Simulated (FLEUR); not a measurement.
# TbN: which magnetic order is lowest, part 2 of 3

Does TbN prefer parallel or opposed moments?

FLEUR MaX-R8.1; PBEsol with U = 8.2 eV, J = 0.7 eV on Tb f; all-electron FLAPW, Dirac cores, scalar-relativistic bands.

So far, largest spin moment in the muffin-tin sphere (μB): step 2 (start 1: ferro +) 6.04.

## 3. Start 2: antiferro q=(0,1/2,1/2) +-

Reversing part of the moments tests the sign of the couplings between them.

The cell is doubled to 4 atoms to hold this order. The mesh is halved along the doubled vector, so that both cells sample the same points. The k list default-1 (kpts.xml, not shown) is a Γ-centred 8×4×8 mesh.

The input, inp.xml:

```
<?xml version="1.0" encoding="UTF-8" standalone="no"?>
<fleurInput fleurInputVersion="0.39">
   <comment>
      TbN
   </comment>
   <calculationSetup>
      <cutoffs Kmax="3.66" Gmax="11.0" GmaxXC="11.0" numbands="0"/>
      <scfLoop itmax="130" minDistance="0.0001" maxIterBroyd="15" imix="Anderson" alpha="0.05" precondParam="0.0" spinf="2.0" sdNocoIR="T"/>
      <coreElectrons ctail="T" frcor="F" kcrel="0" coretail_lmax="0"/>
      <xcFunctional name="PBEs" relativisticCorrections="F"/>
      <magnetism jspins="2"/>
      <soc l_soc="F" theta="0.0" phi="0.0" spav="F"/>
      <expertModes spex="0" secvar="F"/>
      <geometryOptimization l_f="F" forcealpha="1.0" forcemix="BFGS" epsdisp="0.00001" epsforce="0.00001"/>
      <ldaU l_linMix="F" mixParam="0.05" spinf="1.0"/>
   </calculationSetup>
   <cell>
      <bzIntegration valenceElectrons="48.0" mode="hist" fermiSmearingEnergy="0.00293995">
         <kPointListSelection listName="default-1"/>
         <xi:include xmlns:xi="http://www.w3.org/2001/XInclude" href="kpts.xml"> </xi:include>
      </bzIntegration>
      <xi:include xmlns:xi="http://www.w3.org/2001/XInclude" href="sym.xml"> </xi:include>
      <bulkLattice scale="1.0">
         <bravaisMatrix>
            <row-1>    0.0000000000000000     4.6610094863258995     4.6610094863258995</row-1>
            <row-2>    9.3220189726517990     0.0000000000000000     9.3220189726517990</row-2>
            <row-3>    9.3220189726517990     4.6610094863258995     4.6610094863258995</row-3>
         </bravaisMatrix>
      </bulkLattice>
   </cell>
   <atomSpecies>
      <species name="Terbium (T6.001" element="Tb" atomicNumber="65">
         <mtSphere radius="2.8" gridPoints="925" logIncrement="0.014"/>
         <atomicCutoffs lmax="10" lnonsphr="8"/>
         <electronConfig flipSpins="F">
            <coreConfig>(1s1/2) (2s1/2) (2p1/2) (2p3/2) (3s1/2) (3p1/2) (3p3/2) (4s1/2) (3d3/2) (3d5/2) (4p1/2) (4p3/2) (4d3/2) (4d5/2)</coreConfig>
            <valenceConfig>(5s1/2) (5p1/2) (5p3/2) (6s1/2) (4f5/2) (4f7/2)</valenceConfig>
            <stateOccupation state="(4f5/2)" spinUp="3.0" spinDown="0.8571428571429"/>
            <stateOccupation state="(4f7/2)" spinUp="4.0" spinDown="1.1428571428571"/>
         </electronConfig>
         <energyParameters s="6" p="6" d="5" f="4"/>
         <ldaU l="3" U="8.2" J="0.7" l_amf="F"/>
         <lo type="SCLO" l="0" n="5" eDeriv="0"/>
         <lo type="SCLO" l="1" n="5" eDeriv="0"/>
      </species>
      <species name="Terbium (T-6.001" element="Tb" atomicNumber="65">
         <mtSphere radius="2.8" gridPoints="925" logIncrement="0.014"/>
         <atomicCutoffs lmax="10" lnonsphr="8"/>
         <electronConfig flipSpins="F">
            <coreConfig>(1s1/2) (2s1/2) (2p1/2) (2p3/2) (3s1/2) (3p1/2) (3p3/2) (4s1/2) (3d3/2) (3d5/2) (4p1/2) (4p3/2) (4d3/2) (4d5/2)</coreConfig>
            <valenceConfig>(5s1/2) (5p1/2) (5p3/2) (6s1/2) (4f5/2) (4f7/2)</valenceConfig>
            <stateOccupation state="(4f5/2)" spinUp="0.8571428571429" spinDown="3.0"/>
            <stateOccupation state="(4f7/2)" spinUp="1.1428571428571" spinDown="4.0"/>
         </electronConfig>
         <energyParameters s="6" p="6" d="5" f="4"/>
         <ldaU l="3" U="8.2" J="0.7" l_amf="F"/>
         <lo type="SCLO" l="0" n="5" eDeriv="0"/>
         <lo type="SCLO" l="1" n="5" eDeriv="0"/>
      </species>
      <species name="Nitrogen (N)" element="N" atomicNumber="7">
         <mtSphere radius="1.64" gridPoints="543" logIncrement="0.019"/>
         <atomicCutoffs lmax="6" lnonsphr="4"/>
         <electronConfig flipSpins="F">
            <coreConfig>(1s1/2)</coreConfig>
            <valenceConfig>(2s1/2) (2p1/2) (2p3/2)</valenceConfig>
            <stateOccupation state="(2p1/2)" spinUp="0.500000" spinDown="0.500000"/>
            <stateOccupation state="(2p3/2)" spinUp="1.000000" spinDown="1.000000"/>
         </electronConfig>
         <energyParameters s="2" p="2" d="3" f="4"/>
      </species>
   </atomSpecies>
   <atomGroups>
      <atomGroup species="Terbium (T6.001">
         <relPos label="                   1">.0000000000 .0000000000 .0000000000</relPos>
         <force calculate="T" relaxXYZ="TTT"/>
      </atomGroup>
      <atomGroup species="Terbium (T-6.001">
         <relPos label="                   2">.0000000000 1.000/2.000 .0000000000</relPos>
         <force calculate="T" relaxXYZ="TTT"/>
      </atomGroup>
      <atomGroup species="Nitrogen (N)">
         <relPos label="                   3">1.000/2.000 .0000000000 1.000/2.000</relPos>
         <force calculate="T" relaxXYZ="TTT"/>
      </atomGroup>
      <atomGroup species="Nitrogen (N)">
         <relPos label="                   4">1.000/2.000 1.000/2.000 1.000/2.000</relPos>
         <force calculate="T" relaxXYZ="TTT"/>
      </atomGroup>
   </atomGroups>
   <output dos="F" band="F" slice="F">
      <bandDOS minEnergy="-.5*Htr" maxEnergy="0.5*Htr" sigma="0.015" storeEVData="T"/>
      <plotting iplot="0" polar="F">
         <plot TwoD="T" vec1="  1.0  0.0  0.0" vec2="  0.0  1.0  0.0" vec3="  0.0  0.0  1.0" zero="  0.0  0.0  0.0" file="plot"/>
      </plotting>
      <moessbauerParams electricFieldGradient="F" isomerShift="F" coreHyperfine="F" valenceHyperfine="F"/>
   </output>
</fleurInput>
```

The input, crystal.txt:

```
TbN
&input film=F cartesian=F /
0.00000000000  2.46650000000  2.46650000000
4.93300000000  0.00000000000  4.93300000000
4.93300000000  2.46650000000  2.46650000000
1.8897261246
1.0 1.0 1.0

4
65 0.00000000000  0.00000000000  0.00000000000 : 6.001
65 0.00000000000  0.50000000000  0.00000000000 : -6.001
7 0.50000000000  0.00000000000  0.50000000000
7 0.50000000000  0.50000000000  0.50000000000

&kpt div1=8 div2=4 div3=8 gamma=T /
```

Command:

```bash
OMP_NUM_THREADS=1 inpgen -f crystal.txt > inpgen.log  # inp.xml is then edited as shown
OMP_NUM_THREADS=1 mpirun -n 2 fleur_MPI > fleur.log
```

The program printed:

```text
[banner, memory and clock lines left out]
Welcome to FLEUR        (www.flapw.de)
      MaX-Release 8.1          (www.max-centre.eu)

 ========== k-point set info ==========
 Selected k-point list: default-1
 k-point list type: mesh
 8 x 4 x 8
 Number of k points: 78

 ------------Calculation Setup---------------------------
 Number of PE/node        :            2
 Number of OMP-threads    :            1
 k-points in parallel     :            2
 pe's per k-point         :            1
 No of k-point loops      :           39
 Eigenvalue solver        :       lapack
 Number of basis functions:          376
 Approximate size of matrices (H+S) per k-point:         0.002 GB
 Iteration:     1   Distance:      58.06304497 me/bohr^3
 Iteration:     2   Distance:      43.39186221 me/bohr^3
 Iteration:     3   Distance:      41.76198198 me/bohr^3
 Iteration:     4   Distance:      28.61719288 me/bohr^3
 Iteration:     5   Distance:      21.55619522 me/bohr^3
 Iteration:     6   Distance:       4.31965022 me/bohr^3
 Iteration:     7   Distance:       2.29880025 me/bohr^3
 Iteration:     8   Distance:       1.82131023 me/bohr^3
 Iteration:     9   Distance:       0.66992038 me/bohr^3
 Iteration:    10   Distance:       0.13799078 me/bohr^3
 Iteration:    11   Distance:       0.08421022 me/bohr^3
 Iteration:    12   Distance:       0.11693318 me/bohr^3
 Iteration:    13   Distance:       0.01949992 me/bohr^3
 Iteration:    14   Distance:       0.01862770 me/bohr^3
 Iteration:    15   Distance:       0.00272071 me/bohr^3
 Iteration:    16   Distance:       0.00262413 me/bohr^3
 Iteration:    17   Distance:       0.00162625 me/bohr^3
 Iteration:    18   Distance:       0.00033339 me/bohr^3
 Iteration:    19   Distance:       0.00023351 me/bohr^3
 Iteration:    20   Distance:       0.00007457 me/bohr^3

 ********************************************************************
 Run finished successfully
 Stop message:
   all done
 ********************************************************************

--- out.xml (last complete iteration) ---
<iteration numberForCurrentRun="   20" overallNumber="   20">
         [... left out ...]
         <bandgap value="0.0657324045" units="eV"/>
         <sumValenceSingleParticleEnergies value="-5.2233023591" units="Htr"/>
         <FermiEnergy value="0.3470031383" units="Htr"/>
         <valenceDensity>
            <mtCharges spin="1">
               <mtCharge atomType="1" total="11.6697449" s="1.0977298" p="3.0568585" d="0.4894758" f="7.0105914"/>
               <mtCharge atomType="2" total="5.6406764" s="1.0908177" p="3.0379644" d="0.4299088" f="1.0668858"/>
               <mtCharge atomType="3" total="2.0010969" s="0.6775975" p="1.3201135" d="0.0028404" f="0.0004498"/>
               <mtCharge atomType="4" total="1.9775881" s="0.6751107" p="1.2988369" d="0.0030523" f="0.0004831"/>
            </mtCharges>
            <mtCharges spin="2">
               <mtCharge atomType="1" total="5.6406764" s="1.0908177" p="3.0379644" d="0.4299088" f="1.0668858"/>
               <mtCharge atomType="2" total="11.6697449" s="1.0977298" p="3.0568585" d="0.4894758" f="7.0105914"/>
               <mtCharge atomType="3" total="1.9775881" s="0.6751107" p="1.2988369" d="0.0030523" f="0.0004831"/>
               <mtCharge atomType="4" total="2.0010969" s="0.6775975" p="1.3201135" d="0.0028404" f="0.0004498"/>
            </mtCharges>
            <spinDependentCharge spin="1" total="24.0000000" interstitial="2.7108936" mtSpheres="21.2891064"/>
            <spinDependentCharge spin="2" total="24.0000000" interstitial="2.7108936" mtSpheres="21.2891064"/>
            <totalCharge value="48.0000000000"/>
         </valenceDensity>
         [... left out ...]
         <magneticMomentsInMTSpheres units="muBohr">
            <globalMagMoment atomType="1" vec="0.00000   0.00000   6.02907"/>
            <localMagMoment atomType="1" vec="0.00000   0.00000   6.02907"/>
            <globalMagMoment atomType="2" vec="0.00000   0.00000  -6.02907"/>
            <localMagMoment atomType="2" vec="0.00000   0.00000  -6.02907"/>
            <globalMagMoment atomType="3" vec="0.00000   0.00000   0.02351"/>
            <localMagMoment atomType="3" vec="0.00000   0.00000   0.02351"/>
            <globalMagMoment atomType="4" vec="0.00000   0.00000  -0.02351"/>
            <localMagMoment atomType="4" vec="0.00000   0.00000  -0.02351"/>
         </magneticMomentsInMTSpheres>
         [... left out ...]
         <totalEnergy value="   -23539.6957303198" units="Htr">
            <sumOfEigenvalues value="   -14452.0582276633">
               <coreElectrons value="-14446.8349253042"/>
               <valenceElectrons value="-5.2233023591"/>
            </sumOfEigenvalues>
            <densityCoulombPotentialIntegral value="-39499.5598749326"/>
            <densityEffectivePotentialIntegral value="-40184.2424253814"/>
            <chargeDenXCDenIntegral value="-520.3200015040"/>
            <FockExchangeEnergyValence value="0.0000000000"/>
            <FockExchangeEnergyCore value="0.0000000000"/>
         [... left out ...]
            <dftUCorrection value="-2.2064267309"/>
            <tkbTimesEntropy value="0.0001695100"/>
            <freeEnergy value="-23539.6958998297"/>
            <extrapolationTo0K value="-23539.6958150747"/>
         </totalEnergy>
         [... left out ...]
         <ldaUDensityMatrixConvergence>
            <distance spin="1" distance="0.000000"/>
            <distance spin="2" distance="0.000000"/>
         </ldaUDensityMatrixConvergence>
         <densityConvergence units="me/bohr^3">
            <chargeDensity spin="1" distance="0.0000488252"/>
            <chargeDensity spin="2" distance="0.0000488228"/>
            <overallChargeDensity distance="0.0000630462"/>
            <spinDensity distance="0.0000745674"/>
         </densityConvergence>
      </iteration>
```

Run time: 2.1 min. Hardware: 2 MPI ranks of Arm Neoverse V1, shared host; peak memory 0.28 GiB; 4.3 min of CPU time.

Spin moment in the muffin-tin sphere by atom:

```csv
atom,spin moment in the muffin-tin sphere (μB)
Tb1,6.03
Tb2,-6.03
N3,0.02
N4,-0.02
```

This step gave:

* free energy: -640547.7572 eV
* program's band gap on this mesh (in a metal only a level spacing): 0.06573 eV
* magnetization: 0 μB
* final state: antiferromagnetic

It lies 3.52 meV a seeded atom over the first start, and its largest moment is 6.03 μB against 6.04 μB.

## 4. Order 3, typed as antiferro q=(0,0,1/2) +-

Reversing part of the moments tests the sign of the couplings between them.

The cell is doubled to 4 atoms to hold this order. The mesh is halved along the doubled vector, so that both cells sample the same points. The k list default-1 (kpts.xml, not shown) is a Γ-centred 8×8×4 mesh.

inp.xml: that of step 3 with these lines changed.

```diff
@@ -25,4 +25,4 @@
             <row-1>    0.0000000000000000     4.6610094863258995     4.6610094863258995</row-1>
-            <row-2>    9.3220189726517990     0.0000000000000000     9.3220189726517990</row-2>
-            <row-3>    9.3220189726517990     4.6610094863258995     4.6610094863258995</row-3>
+            <row-2>    4.6610094863258995     0.0000000000000000     4.6610094863258995</row-2>
+            <row-3>    9.3220189726517990     9.3220189726517990     0.0000000000000000</row-3>
          </bravaisMatrix>
@@ -77,3 +77,3 @@
       <atomGroup species="Terbium (T-6.001">
-         <relPos label="                   2">.0000000000 1.000/2.000 .0000000000</relPos>
+         <relPos label="                   2">.0000000000 .0000000000 1.000/2.000</relPos>
          <force calculate="T" relaxXYZ="TTT"/>
@@ -81,7 +81,4 @@
       <atomGroup species="Nitrogen (N)">
-         <relPos label="                   3">1.000/2.000 .0000000000 1.000/2.000</relPos>
-         <force calculate="T" relaxXYZ="TTT"/>
-      </atomGroup>
-      <atomGroup species="Nitrogen (N)">
-         <relPos label="                   4">1.000/2.000 1.000/2.000 1.000/2.000</relPos>
+         <relPos label="                   3">1.000/2.000 1.000/2.000 1.000/4.000</relPos>
+         <relPos label="                   4">1.000/2.000 1.000/2.000 -1.000/4.000</relPos>
          <force calculate="T" relaxXYZ="TTT"/>
```

The input, crystal.txt:

```
TbN
&input film=F cartesian=F /
0.00000000000  2.46650000000  2.46650000000
2.46650000000  0.00000000000  2.46650000000
4.93300000000  4.93300000000  0.00000000000
1.8897261246
1.0 1.0 1.0

4
65 0.00000000000  0.00000000000  0.00000000000 : 6.001
65 0.00000000000  0.00000000000  0.50000000000 : -6.001
7 0.50000000000  0.50000000000  0.25000000000
7 0.50000000000  0.50000000000  0.75000000000

&kpt div1=8 div2=8 div3=4 gamma=T /
```

The program printed:

```text
[banner, memory and clock lines left out]
Welcome to FLEUR        (www.flapw.de)
      MaX-Release 8.1          (www.max-centre.eu)

 ========== k-point set info ==========
 Selected k-point list: default-1
 k-point list type: mesh
 8 x 8 x 4
 Number of k points: 78

 [... set-up left out ...]
 Iteration:     1   Distance:      58.41293650 me/bohr^3
 Iteration:     2   Distance:      43.39523175 me/bohr^3
 Iteration:     3   Distance:      41.80751484 me/bohr^3
 Iteration:     4   Distance:      29.00259923 me/bohr^3
 Iteration:     5   Distance:      21.88558538 me/bohr^3
[...]
[... left out ...]
            <freeEnergy value="-23539.6961515887"/>
            <extrapolationTo0K value="-23539.6960685103"/>
         </totalEnergy>
         [... left out ...]
         <ldaUDensityMatrixConvergence>
            <distance spin="1" distance="0.000000"/>
            <distance spin="2" distance="0.000000"/>
         </ldaUDensityMatrixConvergence>
         <densityConvergence units="me/bohr^3">
            <chargeDensity spin="1" distance="0.0000107915"/>
            <chargeDensity spin="2" distance="0.0000107913"/>
            <overallChargeDensity distance="0.0000126797"/>
            <spinDensity distance="0.0000174654"/>
         </densityConvergence>
      </iteration>
```

The job ended after 2.2 min (2 MPI ranks; peak memory 0.27 GiB; 4.4 min of CPU time).

Spin moment in the muffin-tin sphere by atom:

```csv
atom,spin moment in the muffin-tin sphere (μB)
Tb1,6.04
Tb2,-6.04
N3,0.00
N4,0.00
```

Numbers from this step:

```yaml
free_energy: -640547.7641 eV
program_s_band_gap_on_this_mesh_in_a_metal_only_a_level_spacing: 0.07839 eV
magnetization: 0 μB
final_state: antiferromagnetic
```

It lies level with the first start, and its largest moment is 6.04 μB against 6.04 μB.

[end of part 2 of 3]

[Logs and program files are shortened in this print: banners, set-up blocks, solver, clock and traceback lines can be left out without a mark of their own.]

[Logs are printed without paths, hosts, clocks, repeated set-up lines and the standing remarks that a program may print on its own settings, such as how far it seeks lower states.]

[Hosts, paths, dates, database ids (printed as entryN), source tags and the programs' standing remarks are cut or masked in the printed files.]

[Where a cell is said to come from a database of computed structures, the database is the Materials Project.]
